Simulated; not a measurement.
# CsPbCl3: convergence and level of theory in optics

How far do the settings move the optical read-outs of CsPbCl3?

Calculated with an electronic-structure code; DFT, PBE, plane-wave PAW, default files, scalar-relativistic, independent-particle optical response without local fields.

In doubt: masses and optical values from hybrid runs of this build are listed as unsure, which bears on optical spectra.

## (1) The structure

The structure is cubic, space group Pm-3m (No. 221). Conventional cell: a = 5.605 Å, b = 5.605 Å, c = 5.605 Å, α = 90.00°, β = 90.00°, γ = 90.00°. Nearest to Pb lie 6 Cl at 2.80 Å. Cs has 12 Cl at 3.96 Å nearest. Nearest to Cl lie 2 Pb at 2.80 Å and 4 Cs at 3.96 Å. Farther neighbours and most contacts between anions are not listed.

## (2) Spectrum

The spectrum is a sum over vertical transitions between filled and empty bands at the fixed density, so many empty bands are needed.

input.yaml

```yaml
crystal:
  lattice:
    - [5.605, 0.0, 0.0]
    - [0.0, 5.605, 0.0]
    - [0.0, 0.0, 5.605]
  atoms:
    - { symbol: Pb, position: [0.5, 0.5, 0.5] }
    - { symbol: Cs, position: [0.0, 0.0, 0.0] }
    - { symbol: Cl, position: [0.5, 0.0, 0.5] }
    - { symbol: Cl, position: [0.0, 0.5, 0.5] }
    - { symbol: Cl, position: [0.5, 0.5, 0.0] }
kpoints:
  mp_grid: { grid: [4, 4, 4] }
scf:
  occupations: { method: fixed }
hamiltonian:
  xc: pbe
  pseudopotentials: { kind: paw }
output:
  optics:
    e_range: [0, 20]
    de: 0.05
    sigma: 0.15
    nscf_kmesh: { grid: [4, 4, 4] }
    bands: { spectra_wanted_up_to: 20 }
```

Launch:

```bash
$ dft run input.yaml --threads 4 --pin off --max-ram 8192MiB --backend cpu --events-out ev --progress --plain --runs-dir out
```

Numbers of over 12 decimals in the logs are rounded to 6 here.

Output:

```text
[...]
Crystal: 5 atoms, lattice volume = 176.087 Å³
Basis set: ecut = 420 eV, 3407 PW (Γ)
Bands: 27, of which v1, the nominal top of the filled ones, is band 22 counted from 1 (21 counted from 0)
[...]
Space group: Pm-3m (ITA 221), of the structure as read, at distance tolerance 5.6e-5 Å
k-points: 10 of 64
[...]
preconditioner: auto → Resta (q_TF=auto, 2.165 Å⁻¹)  ε∞=2.9  [insulator: Δε(μ)=1.936 eV  Ē_g=13.256 eV  n_scr=26 (ndim 8)  ℏωp=18.1 eV  f_vac=0.062  ε∞_Penn≈2.9]
[...]
SCF 1 converged in 8 iterations: F = -20823.254648 eV  dr2 = 4.04e-12
[...]
SCF converged after 8 iterations
Free energy (F): -20823.254648 eV
[...]
Fermi energy:    4.122120 eV
[...]
(head of the table of spectra)
# eps_inf(xx yy zz) = 4.298874 4.298874 4.298874
# eps_inf_bands = all
# eps_inf_summed_bands(xx yy zz) = 4.271918 4.271918 4.271918
# eps_inf_completed(xx yy zz) = 4.298874 4.298874 4.298874
# k_sum = mesh_cells
# eps2_relative_error = 0.0015
# eps_inf_relative_error = 0.0038
# f_sum_n_eff(xx yy zz) = 37.493466 37.493466 37.493466 of n_electrons = 44.000000
# f_sum_n_eff_momentum_only(xx yy zz) = 38.825704 38.825704 38.825704
# n_bands = 97
# n_bands_set_by = photon_energy
# valid_up_to_ev = 27.010985
# evaluated_top_ev = 50.150000
# all_electron_strengths = true
# band_completion = completed
# lanczos_steps = 7
# wanted_up_to_ev = 20.000000
# change_inside_cells = 0.0005 (estimated)
```

Wall time 18 s (4 threads of Arm Neoverse V1, shared host); peak memory 1.1 GiB.

Read-outs, printed or worked out from the files:

| Quantity | Value |
| --- | --- |
| electronic dielectric constant ε∞, mean over x, y and z (by symmetry where fewer were run) | 4.299 |
| absorption onset, first axis (α over 10⁴ cm⁻¹, or the direct gap if that lies higher) | 1.954 eV |
| main peak of Im epsilon, first axis | 7.986 eV |
| photocurrent from vertical transitions in a film 500 nm thick on a perfect mirror (two passes), AM1.5G, no front reflection, all carriers collected | 15.20 mA/cm² |
| least direct gap on the mesh | 1.926 eV |
| bands summed | 97 |
| spectra valid up to | 27.01 eV |
| program's estimate of the k-sum error in Im epsilon | 0.15 % |
| electrons in the f-sum | 37.49 |

The Im ε, any direction has structure finer than the step of the table below, so its rows give means over 1 eV, whole bins alone (the curve runs from 0 to 20 eV). Peaks (eV: height): 4.7: 3.58, 8.0: 3.88, 10.9: 3.67, 12.2: 2.42, 13.8: 3.47, 14.4: 3.76.

Im ε, any direction against photon energy; means over each step:

```
photon energy (eV)  Im ε, any direction
                 1                    0
                 2                0.396
                 3                 2.04
                 4                 3.25
                 5                 3.43
                 6                 2.54
                 7                 2.10
                 8                 3.06
                 9                 2.00
                10                 1.63
                11                 2.80
                12                 2.11
                13                 2.61
                14                 3.24
                15                 1.57
                16                 1.03
                17                0.944
                18                0.554
                19                0.556
```

## (3) Base functional on a coarse mesh, 3×3×3

To tell the functional's effect from that of the sum over k, the base functional is repeated as a sum at the points of a coarse mesh.

input.yaml, the sections that differ from step 2:

```yaml
kpoints:
  mp_grid: { grid: [3, 3, 3] }
scf:
  occupations: { method: fixed }
  n_extra_bands: 18
output:
  optics:
    e_range: [0, 12]
    de: 0.05
    sigma: 0.2
    nscf_kmesh: { grid: [3, 3, 3] }
    kdotp_interpolation: "off"
    bands: scf
# crystal, hamiltonian: as in step 2
```

Output:

```text
[...]
Crystal: 5 atoms, lattice volume = 176.087 Å³
Basis set: ecut = 420 eV, 3407 PW (Γ)
Bands: 40, of which v1, the nominal top of the filled ones, is band 22 counted from 1 (21 counted from 0)
[...]
k-points: 4 of 27
[...]
SCF 1 converged in 9 iterations: F = -20823.371795 eV  dr2 = 1.91e-13
[...]
SCF converged after 9 iterations
Free energy (F): -20823.371795 eV
[...]
Fermi energy:    2.828196 eV
[...]
(head of the table of spectra)
# eps_inf(xx yy zz) = 3.141460 3.141460 3.141460
# eps_inf_bands = summed_by_request
# eps_inf_summed_bands(xx yy zz) = 3.141460 3.141460 3.141460
# k_sum = mesh_points (output.optics.kdotp_interpolation: off)
# eps_inf_relative_error = 0.4375
# f_sum_n_eff(xx yy zz) = 23.137941 23.137941 23.137941 of n_electrons = 44.000000
# f_sum_n_eff_momentum_only(xx yy zz) = 24.111688 24.111688 24.111688
# n_bands = 40
# valid_up_to_ev = 11.426599
# evaluated_top_ev = 33.600000
# all_electron_strengths = true
```

Elapsed: 2.3 s, on 4 threads; peak memory 0.41 GiB.

Read-outs, printed or worked out from the files:

| Item | Value |
| --- | --- |
| electronic dielectric constant ε∞, mean over x, y and z (by symmetry where fewer were run) | 3.141 |
| least direct gap on the mesh | 4.268 eV |
| bands summed | 40 |
| spectra valid up to | 11.43 eV |
| electrons in the f-sum | 23.14 |

The sum runs over mesh points 0.37 Å⁻¹ apart with no interpolation, so peaks are partly noise of the mesh and static values carry its error.

The runs together. The Im ε by photon energy; read off at these points:

| photon energy (eV) | base run | base functional on a coarse mesh, 3×3×3 |
| --- | --- | --- |
| 1.0 | 0 | 0 |
| 2.0 | 0.327 | 0 |
| 3.0 | 1.84 | 0 |
| 4.0 | 3.12 | 0.473 |
| 4.6 | 3.57 | 0.356 |
| 5.0 | 3.26 | 2.91 |
| 5.2 | 3.50 | 5.20 |
| 5.3 | 3.57 | 4.19 |
| 6.0 | 2.40 | 4.90 |
| 7.0 | 2.08 | 3.57 |
| 8.0 | 3.88 | 3.68 |
| 9.0 | 2.11 | 1.53 |
| 10.0 | 1.65 | 1.61 |
| 11.0 | 3.59 | 3.79 |
| 12.0 | 2.25 | - |
| 13.0 | 2.45 | - |
| 14.0 | 3.10 | - |
| 14.4 | 3.76 | - |
| 15.0 | 1.25 | - |
| 16.0 | 1.09 | - |
| 17.0 | 1.01 | - |
| 18.0 | 0.528 | - |
| 19.0 | 0.511 | - |
| 20.0 | 0.473 | - |

ε∞ goes from 4.30 to 3.14 and the least direct gap goes from 1.93 to 4.27 eV, in 13 % of the base run's time. The lines are 0.2 eV wide here and 0.15 eV there, which moves peaks by itself. This run lacks the estimate for the higher bands; the summed bands alone gave 4.27 in the other.

## (4) Hybrid HSE06

A hybrid functional mixes in exact exchange, which opens the gap towards quasiparticle values at a higher cost.

This step: DFT, HSE06, plane-wave PAW, default files, scalar-relativistic, independent-particle optical response without local fields.

input.yaml: that of step 3 with these lines changed.

```diff
@@ -17,3 +17,3 @@
 hamiltonian:
-  xc: pbe
+  xc: hse06
   pseudopotentials: { kind: paw }
@@ -25,3 +25,2 @@
     nscf_kmesh: { grid: [3, 3, 3] }
-    kdotp_interpolation: "off"
     bands: scf
```

Output:

```text
[...]
Crystal: 5 atoms, lattice volume = 176.087 Å³
Basis set: ecut = 420 eV, 3407 PW (Γ)
Bands: 40, of which v1, the nominal top of the filled ones, is band 22 counted from 1 (21 counted from 0)
[...]
k-points: 4 of 27
[...]
SCF 3 converged in 8 iterations: F = -20834.064453 eV  dr2 = 3.19e-13
[...]
SCF 4 converged in 3 iterations: F = -20834.064453 eV  dr2 = 6.75e-12
[...]
Free energy (F): -20834.064453 eV
[...]
Fermi energy:    2.345308 eV
[...]
(head of the table of spectra)
# eps_inf(xx yy zz) = 2.776803 2.776803 2.776803
# eps_inf_bands = summed_by_request
# eps_inf_summed_bands(xx yy zz) = 2.776803 2.776803 2.776803
# k_sum = mesh_points (a hybrid's exchange is known at the k-points alone)
# f_sum_n_eff(xx yy zz) = 25.571482 25.571482 25.571482 of n_electrons = 44.000000
# f_sum_n_eff_momentum_only(xx yy zz) = 21.116102 21.116102 21.116102
# n_bands = 40
# valid_up_to_ev = 9.046149
# loss_band_truncation_warned_of = loss_summed_bands_xx loss_summed_bands_yy loss_summed_bands_zz
# evaluated_top_ev = 36.400000
# all_electron_strengths = true
```

Run time: 2.7 min. Hardware: 4 threads; peak memory 1.7 GiB; 10 min of CPU time.

This step gave:

```
electronic dielectric constant ε∞, mean over x, y and z (by symmetry where fewer were run) : 2.777
least direct gap on the mesh                                                               : 5.054 eV
spectra valid up to                                                                        : 9.046 eV
electrons in the f-sum                                                                     : 25.57
```

The sum runs over mesh points 0.37 Å⁻¹ apart with no interpolation, so peaks are partly noise of the mesh and static values carry its error.

The runs together. Table of Im ε by photon energy; read off at these points:

| photon energy (eV) | yardstick | hybrid HSE06 |
| --- | --- | --- |
| 3.500 | 0 | 0 |
| 3.750 | 0.00349 | 0 |
| 4.000 | 0.473 | 0 |
| 4.250 | 2.86 | 0 |
| 4.500 | 0.966 | 0.00134 |
| 4.750 | 0.171 | 0.286 |
| 5.000 | 2.91 | 2.72 |
| 5.200 | 5.20 | 1.96 |
| 5.250 | 4.81 | 1.42 |
| 5.500 | 2.52 | 0.125 |
| 5.750 | 3.00 | 0.310 |
| 6.000 | 4.90 | 3.88 |
| 6.100 | 4.32 | 4.76 |
| 6.250 | 3.68 | 2.81 |
| 6.500 | 2.97 | 0.919 |
| 6.750 | 2.05 | 2.05 |
| 6.950 | 3.62 | 3.36 |
| 7.000 | 3.57 | 3.62 |
| 7.250 | 1.10 | 3.75 |
| 7.500 | 1.74 | 3.91 |
| 7.550 | 2.35 | 3.94 |
| 7.750 | 4.15 | 3.22 |
| 8.000 | 3.68 | 1.76 |
| 8.250 | 3.13 | 2.74 |
| 8.500 | 2.92 | 1.42 |
| 8.750 | 2.16 | 0.813 |
| 9.000 | 1.53 | 2.84 |
| 9.250 | 1.48 | - |
| 9.500 | 1.06 | - |
| 9.750 | 1.67 | - |
| 10.000 | 1.61 | - |
| 10.250 | 1.35 | - |
| 10.500 | 2.25 | - |
| 10.750 | 2.78 | - |
| 11.000 | 3.79 | - |
| 11.100 | 3.98 | - |
| 11.250 | 3.21 | - |

Against “base functional on a coarse mesh, 3×3×3”: ε∞ goes from 3.14 to 2.78 and the least direct gap goes from 4.27 to 5.05 eV, at 71 times that run's time.

## (5) Functional LDA

Another local or semilocal functional on the same cell shows how much of the result is the choice of functional.

This step: DFT, LDA, plane-wave PAW, default files, scalar-relativistic, independent-particle optical response without local fields.

input.yaml: that of step 4 with these lines changed.

```diff
@@ -12,8 +12,7 @@
 kpoints:
-  mp_grid: { grid: [3, 3, 3] }
+  mp_grid: { grid: [4, 4, 4] }
 scf:
   occupations: { method: fixed }
-  n_extra_bands: 18
 hamiltonian:
-  xc: hse06
+  xc: lda
   pseudopotentials: { kind: paw }
@@ -21,6 +20,6 @@
   optics:
-    e_range: [0, 12]
+    e_range: [0, 20]
     de: 0.05
-    sigma: 0.2
-    nscf_kmesh: { grid: [3, 3, 3] }
-    bands: scf
+    sigma: 0.15
+    nscf_kmesh: { grid: [4, 4, 4] }
+    bands: { spectra_wanted_up_to: 20 }
```

Output:

```text
[...]
Crystal: 5 atoms, lattice volume = 176.087 Å³
Basis set: ecut = 420 eV, 3407 PW (Γ)
Bands: 27, of which v1, the nominal top of the filled ones, is band 22 counted from 1 (21 counted from 0)
[...]
k-points: 10 of 64
[...]
SCF 1 converged in 9 iterations: F = -20246.715288 eV  dr2 = 7.26e-13
[...]
SCF converged after 9 iterations
Free energy (F): -20246.715288 eV
[...]
Fermi energy:    3.772176 eV
[...]
(head of the table of spectra)
# eps_inf(xx yy zz) = 4.592783 4.592783 4.592783
# eps_inf_bands = all
# eps_inf_summed_bands(xx yy zz) = 4.565276 4.565276 4.565276
# eps_inf_completed(xx yy zz) = 4.592783 4.592783 4.592783
# k_sum = mesh_cells
# eps2_relative_error = 0.0016
# eps_inf_relative_error = 0.0038
# f_sum_n_eff(xx yy zz) = 37.367081 37.367081 37.367081 of n_electrons = 44.000000
# f_sum_n_eff_momentum_only(xx yy zz) = 38.912999 38.912999 38.912999
# n_bands = 97
# n_bands_set_by = photon_energy
# valid_up_to_ev = 26.738334
# evaluated_top_ev = 49.850000
# all_electron_strengths = true
# band_completion = completed
# lanczos_steps = 7
# wanted_up_to_ev = 20.000000
# change_inside_cells = 0.0006 (estimated)
```

It took 18 s on 4 threads; peak memory 1.1 GiB; 68 s of CPU time.

This step gave:

- electronic dielectric constant ε∞, mean over x, y and z (by symmetry where fewer were run): 4.593
- absorption onset, first axis (α over 10⁴ cm⁻¹, or the direct gap if that lies higher): 1.766 eV
- main peak of Im epsilon, first axis: 7.772 eV
- photocurrent from vertical transitions in a film 500 nm thick on a perfect mirror (two passes), AM1.5G, no front reflection, all carriers collected: 20.08 mA/cm²
- least direct gap on the mesh: 1.732 eV
- bands summed: 97
- spectra valid up to: 26.74 eV
- program's estimate of the k-sum error in Im epsilon: 0.16 %
- electrons in the f-sum: 37.37

The Im ε has structure finer than the step of the table below, so its rows give means over 0.5 eV, whole bins alone (the curve runs from 0 to 20 eV). Peaks (eV: height): base run 4.65: 3.58, 8.00: 3.88, 10.95: 3.67, 12.15: 2.42, 13.85: 3.47, 14.40: 3.76; functional LDA 4.50: 4.07, 6.90: 2.68, 7.75: 4.21, 10.75: 3.50, 13.10: 3.34, 14.15: 3.67.

The runs together. Im ε against photon energy; means over each step:

```csv
photon energy (eV),base run,functional LDA
1.0,0,0
1.5,0.00109,0.0371
2.0,0.342,0.687
2.5,1.05,1.38
3.0,1.91,2.62
3.5,3.20,3.43
4.0,3.16,3.53
4.5,3.48,3.90
5.0,3.37,3.66
5.5,3.10,2.87
6.0,2.42,2.72
6.5,2.31,2.08
7.0,2.06,2.47
7.5,2.21,2.90
8.0,3.47,3.57
8.5,2.77,2.35
9.0,2.04,1.90
9.5,1.43,1.64
10.0,1.66,1.82
10.5,2.21,2.85
11.0,3.27,2.60
11.5,1.98,2.06
12.0,2.23,2.22
12.5,2.14,2.35
13.0,2.54,3.02
13.5,3.08,2.93
14.0,3.18,3.20
14.5,3.15,1.99
15.0,1.33,0.983
15.5,0.923,0.987
16.0,1.06,1.09
16.5,1.09,0.997
17.0,0.982,0.910
17.5,0.690,0.649
18.0,0.533,0.514
18.5,0.507,0.527
19.0,0.542,0.643
19.5,0.624,0.585
```

ε∞ goes from 4.30 to 4.59, the least direct gap goes from 1.93 to 1.73 eV, the onset goes from 1.95 to 1.77 eV and the main peak goes from 7.99 to 7.77 eV, at about the same cost.

## (6) Functional r2SCAN

r2SCAN is a meta-GGA; through the kinetic-energy density it tends to open gaps somewhat over a GGA.

This step: DFT, r2SCAN, plane-wave PAW, default files, scalar-relativistic, independent-particle optical response without local fields.

input.yaml: that of step 5 with these lines changed.

```diff
@@ -16,3 +16,3 @@
 hamiltonian:
-  xc: lda
+  xc: r2scan
   pseudopotentials: { kind: paw }
```

Output:

```text
[...]
Crystal: 5 atoms, lattice volume = 176.087 Å³
Basis set: ecut = 500 eV, 4457 PW (Γ), exchange–correlation on 180×180×180 points (64 copies of the dense FFT grid, shifted against one another)
Bands: 27, of which v1, the nominal top of the filled ones, is band 22 counted from 1 (21 counted from 0)
[...]
k-points: 10 of 64
[...]
SCF 1 converged in 9 iterations: F = -20866.130419 eV  dr2 = 1.96e-12
[...]
SCF converged after 9 iterations
Free energy (F): -20866.130419 eV
[...]
Fermi energy:    3.919409 eV
[...]
(head of the table of spectra)
# eps_inf(xx yy zz) = 3.868645 3.868645 3.868645
# eps_inf_bands = all
# eps_inf_summed_bands(xx yy zz) = 3.842813 3.842813 3.842813
# eps_inf_completed(xx yy zz) = 3.868645 3.868645 3.868645
# k_sum = mesh_cells
# eps2_relative_error = 0.0017
# eps_inf_relative_error = 0.0038
# f_sum_n_eff(xx yy zz) = 39.429752 39.429752 39.429752 of n_electrons = 44.000000
# f_sum_n_eff_momentum_only(xx yy zz) = 36.878718 36.878718 36.878718
# n_bands = 97
# n_bands_set_by = photon_energy
# valid_up_to_ev = 28.150962
# evaluated_top_ev = 52.050000
# all_electron_strengths = true
# band_completion = completed
# lanczos_steps = 7
# wanted_up_to_ev = 20.000000
# change_inside_cells = 0.0005 (estimated)
```

Wall time 34 s (4 threads); peak memory 1.5 GiB; 2.2 min of CPU time.

This step gave:

* electronic dielectric constant ε∞, mean over x, y and z (by symmetry where fewer were run): 3.869
* absorption onset, first axis (α over 10⁴ cm⁻¹, or the direct gap if that lies higher): 2.310 eV
* main peak of Im epsilon, first axis: 15.18 eV
* photocurrent from vertical transitions in a film 500 nm thick on a perfect mirror (two passes), AM1.5G, no front reflection, all carriers collected: 8.460 mA/cm²
* least direct gap on the mesh: 2.289 eV
* spectra valid up to: 28.15 eV
* program's estimate of the k-sum error in Im epsilon: 0.17 %
* electrons in the f-sum: 39.43

[end of part 1 of 2]

[Logs are printed without paths, hosts, clocks, repeated set-up lines and the standing remarks that a program may print on its own settings, such as how far it seeks lower states.]

[Hosts, paths, dates, database ids (printed as entryN), source tags and the programs' standing remarks are cut or masked in the printed files.]
